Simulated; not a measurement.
**H_S in CaLa2S4 (I-42d), charge +2**

Aim: the structure, spin and electronic states of H_S in CaLa2S4 (I-42d) with charge +2. The model is a cell of 56 host atoms with 1 S taken out and 1 H put in.

Program: an electronic-structure code. Level of theory: plane-wave PAW DFT, PBEsol and HSE06; relaxation and single points of a defect supercell at fixed charge in a uniform background. Results are calculated unless marked as measured.

Report form: the programs' logs are mostly left out.

In doubt: the hybrid run may have settled on a false gap or state (step 3), so the values of those runs are not to be relied on; a hybrid run on one k-point (steps 3, 4), which bears on gaps, levels and energies.

## (1) The starting structure

The cell holds 56 atoms: 8 Ca, 16 La, 31 S and 1 H. Cell: a = 12.120 Å, b = 12.120 Å, c = 12.088 Å, α = 60.1°, β = 60.1°, γ = 59.8°. It derives from CaLa2S4 (space group I-42d). Nearest the centre at fractional (0.401, 0.649, 0.673): H30 at 0.00 Å, Ca3 at 2.86 Å, La10 at 2.88 Å, La15 at 2.89 Å, La22 at 3.01 Å, Ca5 at 3.06 Å, La18 at 3.09 Å, S35 at 3.26 Å. The cell carries charge +2.

The host's dielectric constants go in as inputs: (7.84, 7.84, 7.91) for the electrons alone, (19.34, 19.34, 21.06) with the ions, from a response run on this crystal (DFPT, PBEsol) at that run's own cell.

The cell's shortest repeat is 12.1 Å.

Spin is on, and the cell's moment is fixed at 1 μB.

## (2) Geometry, PBEsol

Each atom starts 0.05 Å or so off its site in a random direction. Forces are taken at one point at (¼, ¼, ¼). The cell holds 2 electrons fewer than the neutral one, with a uniform background that keeps it neutral on the whole. The electron count is odd, so at least one spin is unpaired; this run locks the moment at 1 μB.

qp2_M1.relax/input.yaml

```yaml
crystal:
  lattice:
    - [0.0, 8.54729057, 8.59293813]
    - [8.54729057, 0.0, 8.59293813]
    - [8.54729057, 8.54729057, 0.0]
  atoms:
    - { symbol: Ca, position: [0.0, 0.0, 0.0] }
    - { symbol: Ca, position: [0.25, 0.25, 0.25] }
    - { symbol: Ca, position: [0.5, 0.5, 0.5] }
    - { symbol: Ca, position: [0.75, 0.75, 0.75] }
    - { symbol: Ca, position: [0.125, 0.625, 0.875] }
    - { symbol: Ca, position: [0.375, 0.875, 0.125] }
    - { symbol: Ca, position: [0.625, 0.125, 0.375] }
    - { symbol: Ca, position: [0.875, 0.375, 0.625] }
[... 44 atom lines left out ...]
    - { symbol: S, position: [0.026317, 0.774242, 0.651122] }
    - { symbol: S, position: [0.276317, 0.024242, 0.901122] }
    - { symbol: S, position: [0.526317, 0.274242, 0.151122] }
    - { symbol: S, position: [0.776317, 0.524242, 0.401122] }
  supercell: [1, 1, 1]
  defects: [{ substitution: { at: 29, symbol: H } }]
total_charge: 2
basis:
  ecutwfc: 420
  xc_grid: 2
hamiltonian:
  xc: pbesol
kpoints:
  mp_grid: { grid: [1, 1, 1], shift: [0.25, 0.25, 0.25] }
magnetization:
  spin_polarized: true
  initial_magnetization: 1
  spin_locking: { lock_magnetization: hard }
scf:
  occupations: { method: fixed }
  max_iter: 100
output:
  forces: true
  charged_corrections:
    epsilon: [7.84, 7.84, 7.91]
    static_epsilon: [19.34, 19.34, 21.06]
    defect_position: [0.401317, 0.649241, 0.67332]
relax:
  f_tol: 0.02
  max_steps: 60
  random_displacement: { amplitude: 0.05, seed: 2553 }
checkpoint:
  write: "../qp2_M1.relax.run"
  compress: false
  write_wavefunctions: true
  write_every: 100000
```

Run with:

```bash
dft run input.yaml --threads 8 --pin off --max-ram 17899MiB --backend cpu --events-out ev --progress --plain --runs-dir out
```

Elapsed: 2.5 min, on 8 threads of Arm Neoverse V2, shared host; peak memory 3.9 GiB.

Step by step:

```
step  energy less that of the first step (eV)  largest force component (eV/Å)
   1                                   0.0000                          0.8167
   2                                  -0.0496                          1.3430
   3                                  -0.6557                          0.3814
   4                                  -0.7247                          0.1951
   5                                  -0.7708                          0.1646
   6                                  -0.7696                          0.2080
   7                                  -0.7841                          0.0469
   8                                  -0.7877                          0.0315
   9                                  -0.7884                          0.0111
```

Relaxation step 6 was tried and not accepted.

The atoms that moved most (Å, from the sites as typed, ahead of the random displacement, the mean shift of all atoms taken out):

```
atom      dx      dy      dz  length
 H30  -0.422  -0.392   0.467   0.741
 S37  -0.199   0.083  -0.015   0.217
 S35   0.021  -0.179  -0.118   0.215
 S50   0.106   0.003   0.163   0.195
 Ca5   0.083  -0.016  -0.114   0.142
La18   0.095   0.075   0.018   0.122
La22  -0.003   0.079  -0.090   0.120
 Ca2   0.013   0.017  -0.070   0.074
```

The largest force component ends at 0.0111 eV/Å, within the tolerance of 0.02 eV/Å. The energy fell by 0.79 eV, counted from the randomly displaced start.

Neighbours of H30 at the end:

```
atom  distance (Å)
La15         2.468
 Ca3         2.481
La10         2.497
 S27         2.980
 S35         3.315
 S37         3.387
 S50         3.419
 S56         3.632
La22         3.648
 S42         3.663
 S46         3.678
```

## (3) Relaxing the atoms, HSE06

A change of functional changes the forces, most of all where a carrier localises, so the structure is relaxed again under HSE06.

The sampling is now the zone centre alone.

qp2_M1.hrelax/input.yaml

```yaml
crystal:
  checkpoint: "../qp2_M1.relax.run"
  host: checkpoint
total_charge: 2
basis:
  ecutwfc: 420
  xc_grid: 2
hamiltonian:
  xc: hse06
kpoints:
  mp_grid: { grid: [1, 1, 1] }
magnetization:
  spin_polarized: true
  initial_magnetization: 1
  spin_locking: { lock_magnetization: hard }
scf:
  occupations: { method: fixed }
  max_iter: 100
output:
  forces: true
  charged_corrections:
    epsilon: [7.84, 7.84, 7.91]
    static_epsilon: [19.34, 19.34, 21.06]
    defect_position: [0.401317, 0.649241, 0.67332]
relax:
  f_tol: 0.03
  max_steps: 40
  escape_saddle: false
checkpoint:
  read: "../qp2_M1.relax.run"
  write: "../qp2_M1.hrelax.run"
  compress: false
  write_wavefunctions: true
  write_every: 100000
```

Wall time 8.1 min (8 threads); peak memory 3.7 GiB.

Step by step:

```
step  energy less that of the first step (eV)  largest force component (eV/Å)
   1                                   0.0000                          0.0641
   2                                   0.0033                          0.1527
   3                                  -0.0095                          0.0135
```

Relaxation step 2 was tried and not accepted.

The atoms that moved most (Å):

```
atom      dx      dy      dz  length
 S50   0.011  -0.008   0.016   0.021
 S37  -0.015   0.008   0.003   0.017
 S46  -0.002   0.014  -0.007   0.016
 S52   0.010   0.003  -0.010   0.014
La15   0.006   0.001  -0.012   0.013
 S44  -0.004  -0.011   0.002   0.012
 S25  -0.005  -0.010  -0.002   0.011
 S49   0.008   0.002  -0.007   0.011
```

The largest force component ends at 0.0135 eV/Å, within the tolerance of 0.03 eV/Å. The energy fell by 0.01 eV.

Neighbours of H30 at the end:

```
atom  distance (Å)
La15         2.462
 Ca3         2.478
La10         2.498
 S27         2.994
 S35         3.302
 S37         3.370
 S50         3.393
 S56         3.633
La22         3.638
 S46         3.673
 S42         3.676
```

## (4) Levels and charges at this geometry

The energy is taken again at one point at (¼, ¼, ¼), on the same structure. This run also reports how far each state near the gap is spread, and the spin density at the nuclei.

The sampling is now one point at (¼, ¼, ¼).

qp2_M1.hybq/input.yaml

```yaml
crystal:
  checkpoint: "../qp2_M1.hrelax.run"
  host: checkpoint
total_charge: 2
basis:
  ecutwfc: 420
  xc_grid: 2
hamiltonian:
  xc: hse06
kpoints:
  mp_grid: { grid: [1, 1, 1], shift: [0.25, 0.25, 0.25] }
magnetization:
  spin_polarized: true
  initial_magnetization: 1
  spin_locking: { lock_magnetization: hard }
scf:
  occupations: { method: fixed }
  max_iter: 100
output:
  forces: true
  charged_corrections:
    epsilon: [7.84, 7.84, 7.91]
    static_epsilon: [19.34, 19.34, 21.06]
    defect_position: [0.401317, 0.649241, 0.67332]
  eigenvalues: true
  eigenstates: { localisation: true }
  populations: true
  efg: {}
  write_density: true
  write_potential: true
  volumetric_format: npy
checkpoint:
  read: "../qp2_M1.hrelax.run"
  write: "../qp2_M1.hybq.run"
  compress: false
  write_wavefunctions: false
  write_every: 100000
```

Elapsed: 14 min, on 8 threads; peak memory 6.4 GiB.

Under HSE06 at one point at (¼, ¼, ¼) the largest force component on this structure is 0.03 eV/Å.

From eigenstates.tsv, first k-point; energies on the run's zero. The participation number counts the atoms that a state is spread over, of 56; bands count from 0.

```
spin  band  energy (eV)  occupation  participation  largest share on  share
down   214        7.865        1.00           34.5               S29   0.06
down   215        7.906        1.00           31.6               S42   0.05
down   216        8.002        1.00           34.9               S33   0.06
down   217        8.150        1.00           35.1               S39   0.05
down   218        8.181        1.00           33.5               S33   0.06
down   219        8.233        1.00           30.6               S29   0.06
down   220        8.555        0.00           21.8               S25   0.06
down   221       11.476        0.00           44.6              La22   0.05
down   222       11.656        0.00           35.7              La22   0.08
down   223       11.745        0.00           40.1              La18   0.06
down   224       11.798        0.00           42.2              La12   0.06
  up   215        7.863        1.00           28.4               S32   0.07
  up   216        7.928        1.00           33.9               S33   0.07
  up   217        8.101        1.00           37.6               S52   0.04
  up   218        8.134        1.00           31.3               S39   0.07
  up   219        8.185        1.00           25.3               S42   0.05
  up   220        8.213        1.00           23.1               S29   0.08
  up   221       11.471        0.00           44.5              La22   0.05
  up   222       11.651        0.00           35.7              La22   0.08
  up   223       11.741        0.00           40.1              La18   0.06
  up   224       11.794        0.00           42.3              La12   0.05
  up   225       11.869        0.00           41.2              La13   0.05
```

Under HSE06 at one point at (¼, ¼, ¼), the highest filled state is spin down, spread over 31 of 56 atoms, and the lowest empty one, 0.32 eV above it, is spin down, spread over 22 of 56 atoms.

Löwdin populations of the atoms near the centre, and their excess over far atoms of the same element, which can also hold differences between inequivalent host sites (the log counts sites from 0):

```
atom  distance from the centre (Å)  electrons  excess
 H30                          0.74      1.360       -
 Ca3                          2.84      8.360   0.003
La10                          2.84     10.440   0.001
La15                          2.87     10.434  -0.004
 S35                          3.04      6.558   0.012
 S37                          3.05      6.569   0.024
 S50                          3.06      6.648   0.102
La22                          3.12     10.424  -0.014
```

The largest moments in the atoms' spheres: S25 0.07, S27 0.06, S42 0.06, S46 0.06, S44 0.06, S48 0.06 μB.

Contact couplings A = (2/3) μ0 ge μB gN μN ρs / (2S h), for each element's most abundant magnetic isotope:

```
atom  isotope  distance from the centre (Å)  contact spin density (e/Å³)  A (MHz)
 S25      33S                          7.05                       0.0768      3.9
 S27      33S                          3.73                       0.0742      3.8
La19    139La                          5.89                      -0.0389     -3.7
 S42      33S                          4.13                       0.0682      3.5
La17    139La                          4.88                      -0.0356     -3.4
 S44      33S                          5.67                       0.0656      3.3
La18    139La                          3.20                      -0.0354     -3.3
La20    139La                          6.15                      -0.0348     -3.3
 S26      33S                          3.65                       0.0613      3.1
 S28      33S                          7.06                       0.0612      3.1
```

Spin density in the ac plane at fractional y = 0.649, through the centre, with atoms of Ca and La and H and S within 0.45 Å of it.

Values in units of 1e-2 e/Å³, 13 rows by 16 columns, each cell a mean:
```
 0.0  0.0  0.0  0.0  0.2  0.1  0.0  0.0  0.0  0.0  0.0  0.0  0.0  0.1  0.1  0.0
 0.0  0.0  0.0  0.0  0.0  0.0  0.0  0.0  0.0  0.0  0.0  0.0  0.0  0.3  0.5  0.1
 0.0  0.0  0.0  0.0  0.0  0.0  0.0  0.0  0.0  0.0  0.0  0.0  0.0  0.0  0.1  0.0
 0.0  0.0  0.0  0.0  0.0  0.0  0.0  0.0  0.0  0.0  0.0  0.0  0.0  0.0  0.0  0.0
 0.0  0.0  0.0  0.0  0.0  0.0  0.0  0.0  0.0  0.0  0.0  0.0  0.0  0.0  0.0  0.0
 0.0  0.0  0.0  0.0  0.0  0.0  0.0  0.0  0.0  0.0  0.0  0.0  0.0  0.1  0.0  0.0
 0.0  0.0  0.4  1.5  0.5  0.0  0.0  0.0  0.0  0.0 -0.1  0.0  0.0  0.0  0.0  0.1
 0.0  0.0  0.2  1.6  0.7  1.2  0.2  0.0  0.1  0.0  0.0  0.0  0.0  0.0  0.0  0.0
 0.0  0.0  0.0  0.0  0.1  2.0  0.8  0.0  0.4  0.3  0.0  0.0  0.1  0.1  0.0  0.0
 0.0  0.0  0.2  0.2  0.0  0.2  0.2  0.0  0.1  0.3  0.1  0.0  0.1  0.1  0.0  0.1
 0.0  0.0  0.2  0.4  0.1  0.0  0.0  0.0  0.0  0.0 -0.1  0.0  0.0  0.0  0.0  0.0
 0.0  0.0  0.0  0.0  0.0  0.0  0.0  0.0  0.0  0.0  0.0  0.0  0.0  0.0  0.0  0.0
 0.0  0.0  0.0  0.1  0.2  0.0  0.0  0.0  0.0  0.0  0.0  0.0  0.0  0.0  0.0  0.0
```
Columns run along a (12.1 Å), rows up along c (12.1 Å). Atoms in or near the plane, at fractional coordinates: Ca at (0.11, 0.88), La at (0.00, 0.25), La at (0.75, 0.12), H at (0.43, 0.60), S at (0.90, 0.53), S at (0.28, 0.40), S at (0.55, 0.03).

Valence density in the ac plane at fractional y = 0.649, through the centre, with atoms of Ca and La and H and S within 0.45 Å of it. It is the smooth field of the valence electrons, not physical close to the nuclei.

Ten steps, logarithmic in the rise over the least value, from '0' (0.0 e/Å³) to '9' (5.4 e/Å³), each cell a mean:
```
2443212333344443346665431122221111
3688642223334554333444321112222111
2699974111123454322222211112333211
1479985200001233332221111222233321
1235664200000011233433212333222222
2222222100000000134454321233322222
3333210000000000123455432122211112
2343321000011222112344432112221111
2333321000012454321233322223443211
2223221100001356432234432234566542
2222222221101234432245543234665664
3211223444321112221134554323565565
4211134566543111111113444322356665
3210124565664311122112233321123444
2110012466665421222222233332112333
3210001245665421123332223332223454
6421111123444321112332222222224677
7753222222222210001222222221124677
7764333332221110000123454321112577
7764323333221111211114677653111246
4443222232221123443323677776421223
2221122222211134566543467777532222
2111123332211124665664346676532222
2111123333322223565466422455421112
```
Columns run along a (12.1 Å), rows up along c (12.1 Å). Atoms in or near the plane, at fractional coordinates: Ca at (0.11, 0.88), La at (0.00, 0.25), La at (0.75, 0.12), H at (0.43, 0.60), S at (0.90, 0.53), S at (0.28, 0.40), S at (0.55, 0.03).

Electrostatic potential energy in the ac plane at fractional y = 0.649, through the centre, with atoms of Ca and La and H and S within 0.45 Å of it. With pseudopotentials it is smooth inside the atoms' cores, unlike the true potential.

Ten even steps from '0' (-30 eV) to '9' (13 eV), each cell a mean:
```
8767899999887678885225899998899999
7411479999986556899888999999999998
8400027899987656789999999999999999
9730005899998877889999998888999999
9986446899999998999999998777899999
9999888899999999999888999877789999
9999999999999999999888899988889999
9999999999999999999998999999999999
9989999999999978999888899999889999
9888999999999964899876788998534799
9988899999999998999865457898301158
9999999889999999999976456899721116
9999998633689999999998767889974226
9999999511138999999999988899999888
9999999841115999999999999999998889
7899999986446999999999999999987656
2589999999889999999999999999986200
0058999999999999999999889999986100
0016899999889999999998656789998510
0026899999988999999987300147899862
6667899999999999999997300103789998
9889999999999998644688620100489999
9999999999999998401148873101479999
9999999999988889721205898755689999
```
Columns run along a (12.1 Å; values clipped at the 3rd and 97th percentile), rows up along c (12.1 Å). Atoms in or near the plane, at fractional coordinates: Ca at (0.11, 0.88), La at (0.00, 0.25), La at (0.75, 0.12), H at (0.43, 0.60), S at (0.90, 0.53), S at (0.28, 0.40), S at (0.55, 0.03).

## (5) Outcome

```
charge                                                                 : +2
total moment                                                           : 1.00 μB, locked in the input
energy gained in the first finished relaxation of this state as set up : 0.79 eV, from the randomly displaced start
largest displacement from the ideal sites (HSE06)                      : 0.75 Å, counted against the far atoms
neighbours of H30 (HSE06)                                              : La 2.46, Ca 2.48, La 2.50, S 2.99, S 3.30, S 3.37, S 3.39 Å
move of H30 off its site                                               : 0.75 Å
highest filled state at the first k-point                              : spin down, spread over 31 of 56 atoms
lowest empty state at the first k-point                                : 0.32 eV above it, spin down, spread over 22 of 56 atoms
largest moment in an atom's sphere                                     : 0.07 μB on S25, 7.1 Å from the centre; 3 others come within a tenth of that
```

In words: At charge +2 the cell relaxes by 0.79 eV from its start (a figure that depends in part on that start) in its first finished relaxation; after the last one (HSE06) atoms stand up to 0.75 Å from the ideal sites; at the first k-point the highest filled state is spread over 31 of 56 atoms and the lowest empty one lies 0.32 eV above it. The energy fell by 0.788 eV from the randomly displaced start; against the sites as typed, H30 ends farthest off, by 0.74 Å, once the mean shift is taken out. H30 ends 0.75 Å from where it was put, so the defect's name tells the start alone. Under HSE06, from the first step to the last the energy fell by 0.010 eV, and the largest move was 0.021 Å (S50). Under HSE06 the spin or a carrier reads as spread out; as far as it is, those hyperfine couplings shrink as the cell grows and aren't those of a centre alone. What this leaves open: one k-point off the zone centre stands for the whole zone; spin–orbit coupling, which can matter with heavy atoms, is left out.

[Logs are printed without paths, hosts, clocks, repeated set-up lines and the standing remarks that a program may print on its own settings, such as how far it seeks lower states.]

[Hosts, paths, dates, database ids (printed as entryN), source tags and the programs' standing remarks are cut or masked in the printed files.]

[A defect's name tells the site on which it was built; relaxed atoms can leave that site.]

[For some hosts the program warned that the k-mesh of the response run may be too coarse for force constants and the static dielectric constant; such warnings are not shown here.]
